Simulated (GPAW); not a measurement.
# K2S: convergence and level of theory in optics

Aim: to see which settings the spectrum of K2S depends on, and what each costs.

Calculated with GPAW 26.7.0; DFT, PBE, plane-wave PAW (GPAW data sets), scalar-relativistic, RPA, optical limit.

### 1. The starting structure

Symmetry: Fm-3m, No. 225, cubic system. Conventional cell: a = 7.391 Å, b = 7.391 Å, c = 7.391 Å, α = 90.00°, β = 90.00°, γ = 90.00°. Nearest to K lie 4 S at 3.20 Å. S has 8 K at 3.20 Å nearest. Farther neighbours and most contacts between anions are not listed.

Coordinates:

```
K S
1.0
     0.00000    3.69550    3.69550
     3.69550    0.00000    3.69550
     3.69550    3.69550    0.00000
K S
2 1
Direct
  0.75000 0.75000 0.75000
  0.25000 0.25000 0.25000
  0.00000 0.00000 0.00000
```

### 2. Ground state

The self-consistent density comes first; it also tells whether there is a gap, which decides the occupations and the need for a Drude term.

This step: DFT, PBE, plane-wave PAW (GPAW data sets), scalar-relativistic, ground state (GPAW 26.7.0).

Contents of gs.py:

```python
from ase import Atoms
from ase.dft.bandgap import bandgap
from gpaw import GPAW, PW, FermiDirac

atoms = Atoms(['K', 'K', 'S'],
              cell=[[0.000000000000, 3.695500000000, 3.695500000000],
                    [3.695500000000, 0.000000000000, 3.695500000000],
                    [3.695500000000, 3.695500000000, 0.000000000000]],
              scaled_positions=[[0.750000000000, 0.750000000000, 0.750000000000],
                                [0.250000000000, 0.250000000000, 0.250000000000],
                                [0.000000000000, 0.000000000000, 0.000000000000]],
              pbc=[True, True, True])
atoms.calc = GPAW(mode=PW(500), xc='PBE', kpts={'size': (5, 5, 5), 'gamma': True},
                  occupations=FermiDirac(0.05), maxiter=150, txt='gs.txt')
print('energy (eV)', atoms.get_potential_energy())
print('Fermi level (eV)', atoms.calc.get_fermi_level())
print('valence electrons', atoms.calc.get_number_of_electrons())
print('gap (eV)', bandgap(atoms.calc, output=None)[0])
print('direct gap (eV)', bandgap(atoms.calc, direct=True, output=None)[0])
atoms.calc.write('gs.gpw')
```

Run with:

```
$ OMP_NUM_THREADS=1 python gs.py
```

Numbers of over 12 decimals in the logs are rounded to 6 here.

Output:

```text
__  _  _
 | _ |_)|_||  |
 |__||  | ||/\| - 26.7.0

Versions:
  Python: 3.12.14
  ASE:    3.29.0
  Numpy:  2.5.5
  Scipy:  1.18.1
  Libxc:  7.0.0

Input parameters:
  mode=PW(ecut=500.0),
  kpts=MonkhorstPack(size=(5, 5, 5), gamma=True),
  maxiter=150,
  occupations=Occupations(name='fermi-dirac', width=0.05, fixmagmom=False),
  xc=XC(name='PBE')

Diagonalizing LCAO Hamiltonian
Converting LCAO to pw mode

[...]
|         12 |         3.819 |     0.000 |
|         13 |         8.889 |     0.000 |

Gap: 2.407 eV
Transition (v -> c):
  (s=0, k=6, n=11, [0.40, 0.40, -0.20]) -> (s=0, k=0, n=12, [0.00, 0.00, 0.00])
Direct/indirect transitions are different
Direct gap: 2.595 eV
Transition at: (s=0, k=0, n=11, [0.00, 0.00, 0.00])

--- standard output ---
energy (eV) -9.755826
Fermi level (eV) 2.718549
valence electrons 24.0
gap (eV) 2.407495
direct gap (eV) 2.595035
[key lines of the parts left out:]
Converged in 9 steps
Free energy:      -9.755826
dipole moment: (-23.677156, -23.677156, -23.677156)  # |e|*Ang
```

It took 6.9 s on 1 thread of Arm Neoverse V2, shared host; peak memory 0.15 GiB.

This step gave:

- energy: -9.756 eV
- Fermi energy: 2.719 eV
- gap on the k-mesh: 2.407 eV
- direct gap on the mesh: 2.595 eV
- electrons: 24

There is a gap, 2.41 eV on this mesh (points off the mesh can give less), so no carriers' term is needed.

### 3. Bands for the response

The response needs many more empty bands than the density does.

This step: DFT, PBE, plane-wave PAW (GPAW data sets), scalar-relativistic, bands at fixed density (GPAW 26.7.0).

Contents of nscf.py:

```python
from ase.dft.bandgap import bandgap
from gpaw import GPAW, FermiDirac

calc = GPAW('gs.gpw').fixed_density(kpts={'size': (8, 8, 8), 'gamma': True}, nbands=66, convergence={'bands': 60},
                                    occupations=FermiDirac(0.001), txt='nscf.txt')
print('gap (eV)', bandgap(calc, output=None)[0])
print('direct gap (eV)', bandgap(calc, direct=True, output=None)[0])
print('top band over the Fermi level (eV)', min(calc.get_eigenvalues(kpt=k)[59] for k in range(len(calc.get_ibz_k_points()))) - calc.get_fermi_level())
calc.write('full.gpw', mode='all')
```

Run with:

```
$ OMP_NUM_THREADS=1 python nscf.py
```

Output:

```text
Diagonalizing LCAO Hamiltonian
Converting LCAO to pw mode
convergence criteria:
- Maximum integral of absolute [eigenst]ate change: 4e-08 eV^2 / valence electron
maximum number of iterations: 150

SCF iterations
|iter     |      energy | eigst |  dens |
|iter:   1||             | +3.81 |       |
|iter:   2||             | +2.54 |       |
|iter:   3||             | +1.37 |       |
[...]
|iter:  12||             | -6.71 |       |
|iter:  13||             | -7.13 |       |
|iter:  14||             | -7.40c|       |
SCF steps: 14
  __  _  _
 | _ |_)|_||  |
 |__||  | ||/\| - 26.7.0

Versions:
  Python: 3.12.14
  ASE:    3.29.0
  Numpy:  2.5.5
  Scipy:  1.18.1
  Libxc:  7.0.0

Input parameters:
  mode=PW(ecut=500.0),
  convergence={'bands': 60},
  gpts=array([27, 27, 27]),
  kpts=MonkhorstPack(size=(8, 8, 8), gamma=True),
  maxiter=150,
  nbands=66,
  occupations=Occupations(name='fermi-dirac', width=0.001, fixmagmom=False),
  parallel={},
  xc=XC(name='PBE')

--- standard output ---
gap (eV) 2.398175
direct gap (eV) 2.595035
top band over the Fermi level (eV) 26.309690
```

Elapsed: 1.8 min, on 1 thread; peak memory 0.25 GiB.

Read-outs, printed or worked out from the files:

```
gap on the k-mesh : 2.398 eV
```

### 4. Dielectric function, RPA

Local fields let the induced charge screen the field inside the cell, which as a rule lowers ε, most along directions where the density is uneven.

This step: DFT, PBE, plane-wave PAW (GPAW data sets), scalar-relativistic, RPA, optical limit (GPAW 26.7.0).

Contents of df.py:

```python
from gpaw.response.df import DielectricFunction

df = DielectricFunction('full.gpw', frequencies={'type': 'nonlinear', 'domega0': 0.03, 'omega2': 8},
                        ecut=60,
                        eta=0.1,
                        nbands=60,
                        txt='df.txt')
for direction in ['x']:
    df.get_dielectric_function(xc='RPA', direction=direction, filename=f'df_{direction}.csv')
```

Run with:

```
$ OMP_NUM_THREADS=1 python df.py
```

Output:

```text
Using integrator: PointIntegrator
NonLinearFrequencyDescriptor(from 0.000 to 60.499 eV, 489 points)
Nonperiodic BCs:  [False False False]
Using integrator: PointIntegrator
NonLinearFrequencyDescriptor(from 0.000 to 60.499 eV, 489 points)
Nonperiodic BCs:  [False False False]

Calculating chi0 body with:
    Ground state adapter containing:
    Number of spins: 1
    Number of kpoints: 512
    Number of irreducible kpoints: 29
    Number of completely occupied states: 12
    Number of partially occupied states: 12

    Linear response parametrization:
    q_c: [0.0, 0.0, 0.0]
[...]
Calculating chi0 optical extensions with:
    Ground state adapter containing:
    Number of spins: 1
    Number of kpoints: 512
    Number of irreducible kpoints: 29
    Number of completely occupied states: 12
    Number of partially occupied states: 12

    Linear response parametrization:
    Number of frequency points: 489
    Planewave cutoff: 60.0
    Number of bands: 60
    Number of planewaves: 113
    Broadening (eta): 0.1
Integrating chi0 head and wings.

Symmetries of q_c:
    Direct symmetries (Uq -> q): 48
    Indirect symmetries (TUq -> q): 0
In total 48 allowed symmetries.

29 groups of equivalent kpoints. 94.3359375% reduction.

Integral kind: spectral function wings
```

Wall time 18 s (1 thread); peak memory 0.51 GiB.

Read-outs, printed or worked out from the files:

```
electronic dielectric constant ε∞, mean over x, y and z (by symmetry where fewer were run) : 2.804
main peak of Im epsilon, first axis                                                        : 8.985 eV
centre of weight of the strongest loss peak in the window                                  : 10.17 eV
```

The Im ε, E ∥ x has structure finer than the step of the table below, so its rows give means over 0.5 eV, whole bins alone (the curve runs from 0 to 21.9 eV). Peaks (eV: height): 3.55: 1.64, 4.33: 2.7, 5.56: 2.88, 8.96: 3.00, 12.02: 0.835, 18.16: 0.792.

Values under the direct gap are tails of Lorentzian lines. Table of Im ε, E ∥ x by photon energy; means over each step:

photon energy (eV), Im ε, E ∥ x and a bar:
```
      0.5       0.01 
      1.0       0.01 
      1.5       0.02 
      2.0       0.05 
      2.5       0.20 ##
      3.0       0.75 #########
      3.5       1.22 ##############
      4.0       1.94 ######################
      4.5       1.92 ######################
      5.0       0.68 ########
      5.5       2.48 #############################
      6.0       2.49 #############################
      6.5       2.32 ###########################
      7.0       1.36 ################
      7.5       1.33 ###############
      8.0       1.45 #################
      8.5       2.10 ########################
      9.0       2.61 ##############################
      9.5       1.41 ################
     10.0       0.80 #########
     10.5       0.39 ####
     11.0       0.27 ###
     11.5       0.55 ######
     12.0       0.76 #########
     12.5       0.63 #######
     13.0       0.53 ######
     13.5       0.55 ######
     14.0       0.64 #######
     14.5       0.62 #######
     15.0       0.76 #########
     15.5       0.73 ########
     16.0       0.62 #######
     16.5       0.50 ######
     17.0       0.37 ####
     17.5       0.26 ###
     18.0       0.65 #######
     18.5       0.76 #########
     19.0       0.66 #######
     19.5       0.51 ######
     20.0       0.56 ######
     20.5       0.63 #######
     21.0       0.70 ########
     21.5       0.55 ######
```

### 5. ALDA kernel

ALDA on top of RPA lets exchange and correlation respond too.

This step: DFT, PBE, plane-wave PAW (GPAW data sets), scalar-relativistic, linear-response TDDFT with the ALDA kernel, optical limit (GPAW 26.7.0).

Changes to df.py since step 4:

```diff
@@ -8,2 +8,2 @@
 for direction in ['x']:
-    df.get_dielectric_function(xc='RPA', direction=direction, filename=f'df_{direction}.csv')
+    df.get_dielectric_function(xc='ALDA', direction=direction, filename=f'df_{direction}.csv')
```

Run with:

```
$ OMP_NUM_THREADS=1 python df.py
```

Output:

```text
Using integrator: PointIntegrator
NonLinearFrequencyDescriptor(from 0.000 to 60.499 eV, 489 points)
Nonperiodic BCs:  [False False False]
Using integrator: PointIntegrator
NonLinearFrequencyDescriptor(from 0.000 to 60.499 eV, 489 points)
Nonperiodic BCs:  [False False False]

Calculating chi0 body with:
    Ground state adapter containing:
    Number of spins: 1
    Number of kpoints: 512
    Number of irreducible kpoints: 29
    Number of completely occupied states: 12
    Number of partially occupied states: 12

    Linear response parametrization:
    q_c: [0.0, 0.0, 0.0]
[...]
Calculating chi0 optical extensions with:
    Ground state adapter containing:
    Number of spins: 1
    Number of kpoints: 512
    Number of irreducible kpoints: 29
    Number of completely occupied states: 12
    Number of partially occupied states: 12

    Linear response parametrization:
    Number of frequency points: 489
    Planewave cutoff: 60.0
    Number of bands: 60
    Number of planewaves: 113
    Broadening (eta): 0.1
Integrating chi0 head and wings.

Symmetries of q_c:
    Direct symmetries (Uq -> q): 48
    Indirect symmetries (TUq -> q): 0
In total 48 allowed symmetries.

29 groups of equivalent kpoints. 94.3359375% reduction.

Integral kind: spectral function wings
```

Elapsed: 22 s, on 1 thread; peak memory 1.1 GiB.

Numbers from this step:

```
electronic dielectric constant ε∞, mean over x, y and z (by symmetry where fewer were run) : 3.039
main peak of Im epsilon, first axis                                                        : 5.512 eV
centre of weight of the strongest loss peak in the window                                  : 9.908 eV
```

The Im ε has structure finer than the step of the table below, so its rows give means over 0.5 eV, whole bins alone (the curve runs from 0 to 21.9 eV). Peaks (eV: height): base run 3.55: 1.64, 4.33: 2.7, 5.56: 2.88, 8.96: 3.00, 12.02: 0.835, 18.16: 0.792; ALDA kernel 3.55: 2.15, 3.98: 3.10, 5.51: 3.48, 8.58: 2.98, 12.02: 0.903, 21.08: 0.950.

The runs together. Im ε against photon energy; means over each step:

| photon energy (eV) | base run | ALDA kernel |
| --- | --- | --- |
| 0.5 | 0.00605 | 0.00728 |
| 1.0 | 0.0134 | 0.0162 |
| 1.5 | 0.0244 | 0.0297 |
| 2.0 | 0.0483 | 0.0592 |
| 2.5 | 0.196 | 0.242 |
| 3.0 | 0.749 | 0.945 |
| 3.5 | 1.22 | 1.61 |
| 4.0 | 1.94 | 2.53 |
| 4.5 | 1.92 | 1.88 |
| 5.0 | 0.684 | 0.840 |
| 5.5 | 2.48 | 3.11 |
| 6.0 | 2.49 | 2.85 |
| 6.5 | 2.32 | 2.40 |
| 7.0 | 1.36 | 1.35 |
| 7.5 | 1.33 | 1.61 |
| 8.0 | 1.45 | 1.88 |
| 8.5 | 2.10 | 2.63 |
| 9.0 | 2.61 | 2.22 |
| 9.5 | 1.41 | 0.988 |
| 10.0 | 0.797 | 0.585 |
| 10.5 | 0.386 | 0.350 |
| 11.0 | 0.267 | 0.288 |
| 11.5 | 0.551 | 0.622 |
| 12.0 | 0.763 | 0.823 |
| 12.5 | 0.627 | 0.683 |
| 13.0 | 0.535 | 0.661 |
| 13.5 | 0.553 | 0.712 |
| 14.0 | 0.638 | 0.641 |
| 14.5 | 0.618 | 0.688 |
| 15.0 | 0.755 | 0.760 |
| 15.5 | 0.732 | 0.655 |
| 16.0 | 0.619 | 0.502 |
| 16.5 | 0.499 | 0.472 |
| 17.0 | 0.369 | 0.359 |
| 17.5 | 0.264 | 0.331 |
| 18.0 | 0.648 | 0.842 |
| 18.5 | 0.759 | 0.838 |
| 19.0 | 0.655 | 0.704 |
| 19.5 | 0.507 | 0.580 |
| 20.0 | 0.560 | 0.666 |
| 20.5 | 0.631 | 0.778 |
| 21.0 | 0.696 | 0.886 |
| 21.5 | 0.549 | 0.700 |

ε∞ goes from 2.80 to 3.04, the main peak, at 8.99 eV before, now lies at 5.51 eV and the centre of weight of the strongest loss peak goes from 10.2 to 9.91 eV, at about the same cost with the bands' step included (this step alone took 22 s, against 18 s).

### 6. What came out

| Item | Value |
| --- | --- |
| electronic dielectric constant ε∞, mean over x, y and z (by symmetry where fewer were run) (RPA) | 2.80 |
| main peak of Im epsilon, first axis | 8.99 eV |
| centre of weight of the strongest loss peak in the window, first axis | 10.2 eV |

**Reading.** ε∞ moves in “ALDA kernel” (+8 %). On the mesh the gap is 2.40 eV and the least direct gap 2.60 eV, so on this mesh the band edges lie at different points. In the base spectrum excitons and phonon-assisted transitions are missing; PBE gaps are as a rule too small, which pulls the onset down and ε∞ up. The sum runs over mesh points, so small or evenly spaced maxima can still be ripples of the mesh.

[Machine, clock and banner lines and Python warnings are left out of the logs.]

[Logs are printed without paths, hosts, clocks, repeated set-up lines and the standing remarks that a program may print on its own settings, such as how far it seeks lower states.]

[Hosts, paths, dates, database ids (printed as entryN), source tags and the programs' standing remarks are cut or masked in the printed files.]
